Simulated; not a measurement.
## Collinear magnetic orders of Li2MnN2: cost of one run

LDA with U = 4 eV on Mn d; plane-wave spin-polarised DFT, collinear, default PAW files, self-consistent single point. The cell holds 10 atoms.

The shells start from the occupation matrices of the lowest run so far, in the hope that the orders share one orbital state.

The cell is doubled to 10 atoms to hold this order.

The input, input.yaml:

```yaml
crystal:
  lattice:
    - [3.0263108743, 0.0, 0.0]
    - [-3.0263108742, 5.2417241938, 0.0]
    - [-1.5131554371, 2.6208620969, 5.4232150044]
  atoms:
    - { symbol: Li, position: [0.66666667, 0.989798165, 0.353737] }
    - { symbol: Li, position: [0.66666667, 0.489798165, 0.353737] }
    - { symbol: Li, position: [0.33333333, 0.010201835, 0.646263] }
    - { symbol: Li, position: [0.33333333, 0.510201835, 0.646263] }
    - { symbol: Mn, position: [0.0, 0.0, 0.0], spin: 4.5 }
    - { symbol: Mn, position: [0.0, 0.5, 0.0], spin: -4.5 }
    - { symbol: "N", position: [0.66666667, 0.766326165, 0.800681] }
    - { symbol: "N", position: [0.66666667, 0.266326165, 0.800681] }
    - { symbol: "N", position: [0.33333333, 0.233673835, 0.199319] }
    - { symbol: "N", position: [0.33333333, 0.733673835, 0.199319] }
magnetization:
  spin_polarized: true
kpoints:
  mp_grid: { grid: [10, 10, 10] }
hamiltonian:
  xc: lda
  hubbard:
    occupation_matrices:
      a2_more:
        matrix:
          - [0.991, 0.0, 0.0, 0.0, 0.0]
          - [0.0, 0.7889, 0.0, 0.0, -0.1497]
          - [0.0, 0.0, 0.7889, -0.1497, 0.0]
          - [0.0, 0.0, -0.1497, 0.8825, 0.0]
          - [0.0, -0.1497, 0.0, 0.0, 0.8825]
      a2_less:
        matrix:
          - [0.1015, 0.0, 0.0, 0.0, 0.0]
          - [0.0, 0.2715, 0.0, 0.0, 0.1107]
          - [0.0, 0.0, 0.2715, 0.1107, 0.0]
          - [0.0, 0.0, 0.1107, 0.1942, 0.0]
          - [0.0, 0.1107, 0.0, 0.0, 0.1942]
    sites:
      - { site: 4, l: d, u_eff: 4.0, starting_ns: [{ spin: up, occupation_matrix: a2_more }, { spin: down, occupation_matrix: a2_less }] }
      - { site: 5, l: d, u_eff: 4.0, starting_ns: [{ spin: up, occupation_matrix: a2_less }, { spin: down, occupation_matrix: a2_more }] }
    projectors: ortho-atomic
scf:
  occupations: { method: fermi_dirac, width: 0.05 }
  lower_state_search: "off"
checkpoint:
  write: ground.run
  compress: false
  write_wavefunctions: false
  write_every: 100000
```

Started as:

```console
> dft run input.yaml --threads 4 --pin off --max-ram 8192MiB --backend cpu --events-out ev --progress --plain --runs-dir out
```

The cutoff in use is 420 eV. For reference, a run of the same kind (10 atoms, 96 k-points, 46 bands, 1,677 plane waves and two spins; 17 SCF cycles) took 23 s and 0.92 GiB on the same hardware.

Q: Estimate wall time and peak memory on 4 threads of Arm Neoverse V1, shared host.

A cutoff of 420 eV is a sphere of radius 10.5 Å⁻¹, so a cell of 86 Å³ holds about V·G³/6π² = 1,681 plane waves. Symmetry cuts the 10×10×10 mesh from 1000 to 282 points. The run has 282 k-points, 46 bands, 1,679 plane waves and two spins. Taking the work of a cycle as k-points × spins × bands × plane waves, that is 2.9 times the reference, or 67 s at the reference's 17 cycles. The run needed 16 SCF cycles, which makes it about 63 s. One copy of the wavefunctions takes 0.65 GiB at 16 bytes a coefficient, against 0.22 GiB in the reference; grids, projectors and work arrays come on top. Measured: about 54 s, with a peak of 1.9 GiB. The estimate holds within 25 %.

[Logs and program files are shortened in this print: banners, set-up blocks, solver, clock and traceback lines can be left out without a mark of their own.]

[Logs are printed without paths, hosts, clocks, repeated set-up lines and the standing remarks that a program may print on its own settings, such as how far it seeks lower states.]

[Hosts, paths, dates, database ids (printed as entryN), source tags and the programs' standing remarks are cut or masked in the printed files.]

[Where a cell is said to come from a database of computed structures, the database is the Materials Project.]
